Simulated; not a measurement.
**Collinear magnetic orders of YMnSi**

Aim: find out whether YMnSi carries moments, and which collinear order costs least.

Main program and level: unnamed code; LDA; plane-wave spin-polarised DFT, collinear, default PAW files, self-consistent single point.

Report form: the programs' logs are mostly left out.

## 1. Set-up

Symmetry: P4/nmm, No. 129, tetragonal system. Conventional cell: a = 3.900 Å, b = 3.900 Å, c = 7.299 Å, α = 90.00°, β = 90.00°, γ = 90.00°. Nearest to Y lie 5 Si at 2.92 to 3.37 Å and 4 Mn at 3.13 Å. Mn has 4 Si at 2.45 Å and 4 Mn at 2.76 Å and 4 Y at 3.13 Å nearest. Nearest to Si lie 4 Mn at 2.45 Å and 5 Y at 2.92 to 3.37 Å. Farther neighbours are not listed.

## 2. Order 1, typed as ferro ++

The density is converged from the given moments; the state reached depends on that start.

All moments start parallel, the simplest order.

input.yaml

```yaml
crystal:
  lattice:
    - [3.89978337, 0.0, 0.0]
    - [0.0, 3.89978337, 0.0]
    - [0.0, 0.0, 7.29856284]
  atoms:
    - { symbol: "Y", position: [0.5, 0.0, 0.66491961] }
    - { symbol: "Y", position: [0.0, 0.5, 0.33508039] }
    - { symbol: Mn, position: [0.0, 0.0, 0.0], spin: 3.5 }
    - { symbol: Mn, position: [0.5, 0.5, 0.0], spin: 3.5 }
    - { symbol: Si, position: [0.0, 0.5, 0.79690784] }
    - { symbol: Si, position: [0.5, 0.0, 0.20309216] }
magnetization:
  spin_polarized: true
kpoints:
  mp_grid: { grid: [12, 12, 6] }
hamiltonian:
  xc: lda
scf:
  occupations: { method: fermi_dirac, width: 0.05 }
  lower_state_search: "off"
checkpoint:
  write: ground.run
  compress: false
  write_wavefunctions: false
  write_every: 100000
```

The run is started by

```bash
$ dft run input.yaml --threads 4 --pin off --max-ram 8192MiB --backend cpu --events-out ev --progress --plain --runs-dir out
```

Elapsed: 23 s, on 4 threads of Arm Neoverse V1, shared host; peak memory 0.89 GiB; 88 s of CPU time.

Site moment by atom:

```tsv
atom	site moment (μB)
Y1	-0.05
Y2	-0.05
Mn3	1.93
Mn4	1.93
Si5	-0.05
Si6	-0.05
```

The run ends ferromagnetic, with moments up to 1.93 μB.

## 3. Run 2 (antiferro +−)

Opposed moments come next; the k mesh has the same density, so that energies compare.

input.yaml: that of step 2 with these lines changed.

```diff
@@ -9,3 +9,3 @@
     - { symbol: Mn, position: [0.0, 0.0, 0.0], spin: 3.5 }
-    - { symbol: Mn, position: [0.5, 0.5, 0.0], spin: 3.5 }
+    - { symbol: Mn, position: [0.5, 0.5, 0.0], spin: -3.5 }
     - { symbol: Si, position: [0.0, 0.5, 0.79690784] }
```

Elapsed: 51 s, on 4 threads; peak memory 0.93 GiB.

Site moment by atom:

```tsv
atom	site moment (μB)
Y1	0.00
Y2	0.00
Mn3	2.03
Mn4	-2.03
Si5	0.00
Si6	0.00
```

The run ends antiferromagnetic, with moments up to 2.03 μB, 25.5 meV an atom above the first run in free energy.

## 4. Start 3: antiferro q=(1/2,1/2,0) +−+−

Wavevectors q are in fractions of the reciprocal vectors of the first cell as typed.

The cell is doubled to 12 atoms to hold this order.

input.yaml, the sections that differ from step 3:

```yaml
crystal:
  lattice:
    - [7.79956674, 0.0, 0.0]
    - [3.89978337, 3.89978337, 0.0]
    - [0.0, 0.0, 7.29856284]
  atoms:
    - { symbol: "Y", position: [0.25, 0.0, 0.66491961] }
    - { symbol: "Y", position: [0.75, 0.0, 0.66491961] }
    - { symbol: "Y", position: [0.75, 0.5, 0.33508039] }
    - { symbol: "Y", position: [0.25, 0.5, 0.33508039] }
    - { symbol: Mn, position: [0.0, 0.0, 0.0], spin: 3.5 }
    - { symbol: Mn, position: [0.5, 0.0, 0.0], spin: -3.5 }
    - { symbol: Mn, position: [0.0, 0.5, 0.0], spin: 3.5 }
    - { symbol: Mn, position: [0.5, 0.5, 0.0], spin: -3.5 }
    - { symbol: Si, position: [0.75, 0.5, 0.79690784] }
    - { symbol: Si, position: [0.25, 0.5, 0.79690784] }
    - { symbol: Si, position: [0.25, 0.0, 0.20309216] }
    - { symbol: Si, position: [0.75, 0.0, 0.20309216] }
kpoints:
  mp_grid: { grid: [6, 12, 6] }
# magnetization, hamiltonian, scf, checkpoint: as in step 3
```

Elapsed: 44 s, on 4 threads; peak memory 2.2 GiB; 2.9 min of CPU time.

Site moment by atom:

```tsv
atom	site moment (μB)
Y1	0.00
Y2	0.00
Y3	0.00
Y4	0.00
Mn5	1.83
Mn6	-1.83
Mn7	1.83
Mn8	-1.83
Si9	0.00
Si10	0.00
Si11	0.00
Si12	0.00
```

The run ends antiferromagnetic, with moments up to 1.83 μB, 37.2 meV an atom above the first run in free energy.

## 5. Start 4: antiferro q=(0,1/2,0) +−+−

A self-consistent run from these starting moments shows which magnetic state they lead to.

This order needs a doubled cell of 12 atoms.

This run holds the same structure in another cell (a 7.800 → 3.900 Å, b 5.515 → 7.800 Å, γ 45.0 → 90.0°).

input.yaml, the sections that differ from step 4:

```yaml
crystal:
  lattice:
    - [3.89978337, 0.0, 0.0]
    - [0.0, 7.79956674, 0.0]
    - [0.0, 0.0, 7.29856284]
  atoms:
    - { symbol: "Y", position: [0.5, 0.0, 0.66491961] }
    - { symbol: "Y", position: [0.5, 0.5, 0.66491961] }
    - { symbol: "Y", position: [0.0, 0.25, 0.33508039] }
    - { symbol: "Y", position: [0.0, 0.75, 0.33508039] }
    - { symbol: Mn, position: [0.0, 0.0, 0.0], spin: 3.5 }
    - { symbol: Mn, position: [0.0, 0.5, 0.0], spin: -3.5 }
    - { symbol: Mn, position: [0.5, 0.25, 0.0], spin: 3.5 }
    - { symbol: Mn, position: [0.5, 0.75, 0.0], spin: -3.5 }
    - { symbol: Si, position: [0.0, 0.25, 0.79690784] }
    - { symbol: Si, position: [0.0, 0.75, 0.79690784] }
    - { symbol: Si, position: [0.5, 0.0, 0.20309216] }
    - { symbol: Si, position: [0.5, 0.5, 0.20309216] }
kpoints:
  mp_grid: { grid: [12, 6, 6] }
# magnetization, hamiltonian, scf, checkpoint: as in step 4
```

Run time: 70 s. Hardware: 4 threads; peak memory 2.7 GiB; 4.6 min of CPU time.

The run ends antiferromagnetic, with moments up to 2.00 μB, 17.7 meV an atom above the first run in free energy.

## 6. The states side by side

Lowest of the starts tried; no proof of the ground state. Ranking, by row:

```tsv
typed order	final state	order kept	energy over the lowest (meV an atom)	energy (meV a magnetic atom)	largest moment (μB)	net moment (μB a cell)	atoms
ferro ++	ferromagnetic	yes	0	0	1.931	3.715	6
antiferro q=(0,1/2,0) +-+-	antiferromagnetic	yes	17.73	53.19	1.996	0	12
antiferro +-	antiferromagnetic	yes	25.54	76.63	2.028	0	6
antiferro q=(1/2,1/2,0) +-+-	antiferromagnetic	yes	37.23	111.7	1.827	0	12
```

## 7. Check by the couplings

Couplings from a run on the lowest state (constrained moments), the nearest shells, then any above a tenth of the largest J:

```tsv
pair	distance (Å)	mean J (meV)	range within the shell (meV)
Mn–Mn	2.76	-0.427	0
Mn–Mn	3.90	5.93	0
Mn–Mn	5.52	3.41	0
Mn–Mn	6.17	0.964	0
Mn–Mn	7.30	-1.09	0
Mn–Mn	7.80	0.201	0.79
Mn–Mn	8.27	0.125	0.51
Mn–Mn	8.72	-0.0519	0
```

With E = −Σ J e·e over ordered pairs, summed pair by pair out to 11.37 Å, the orders cost (meV a magnetic atom):

```tsv
typed order	self-consistent	from the couplings
ferro ++	0.0	0.0
antiferro q=(0,1/2,0) +-+-	53.2	60.8
antiferro +-	76.6	13.4
antiferro q=(1/2,1/2,0) +-+-	111.7	60.3
```

## 8. What came out

| Item | Value |
| --- | --- |
| lowest state found | ferromagnetic (typed ferro ++) |
| largest site moment in that state | 1.93 μB |
| net moment a cell in that state | 3.71 μB |
| next state | antiferromagnetic, 53.2 meV a magnetic atom higher |

Of the runs that finished, the ferromagnetic state from the start «ferro ++» lies lowest, with moments up to 1.93 μB, 53 meV a magnetic atom below the next, an antiferromagnetic state. A coupling run on the lowest state with moments reads a negative rotation (-4.2 meV a cell at q = (0.00, 0.00, -0.50) of its cell, a point of a coarse mesh), so another order, collinear or not, may lie lower; for orders in the ranking the self-consistent energies outweigh this reading. The couplings rank the orders otherwise than the self-consistent runs; why was not tested.

**Limits.** Only free energies at a smearing of 0.05 eV are compared; with states at the Fermi level the differences shift at zero width. Only 4 distinct end states were reached, which is no proof of the ground state: further patterns and wavevectors are not in the ranking. The cell is a computed entry of a database, at its computed volume; whether it is the phase that this substance takes at low temperature was not checked, so the results belong to this structure alone. The program's own search for lower states was off in the run that this rests on.

[Logs and program files are shortened in this print: banners, set-up blocks, solver, clock and traceback lines can be left out without a mark of their own.]

[Logs are printed without paths, hosts, clocks, repeated set-up lines and the standing remarks that a program may print on its own settings, such as how far it seeks lower states.]

[Hosts, paths, dates, database ids (printed as entryN), source tags and the programs' standing remarks are cut or masked in the printed files.]

[Where a cell is said to come from a database of computed structures, the database is the Materials Project.]
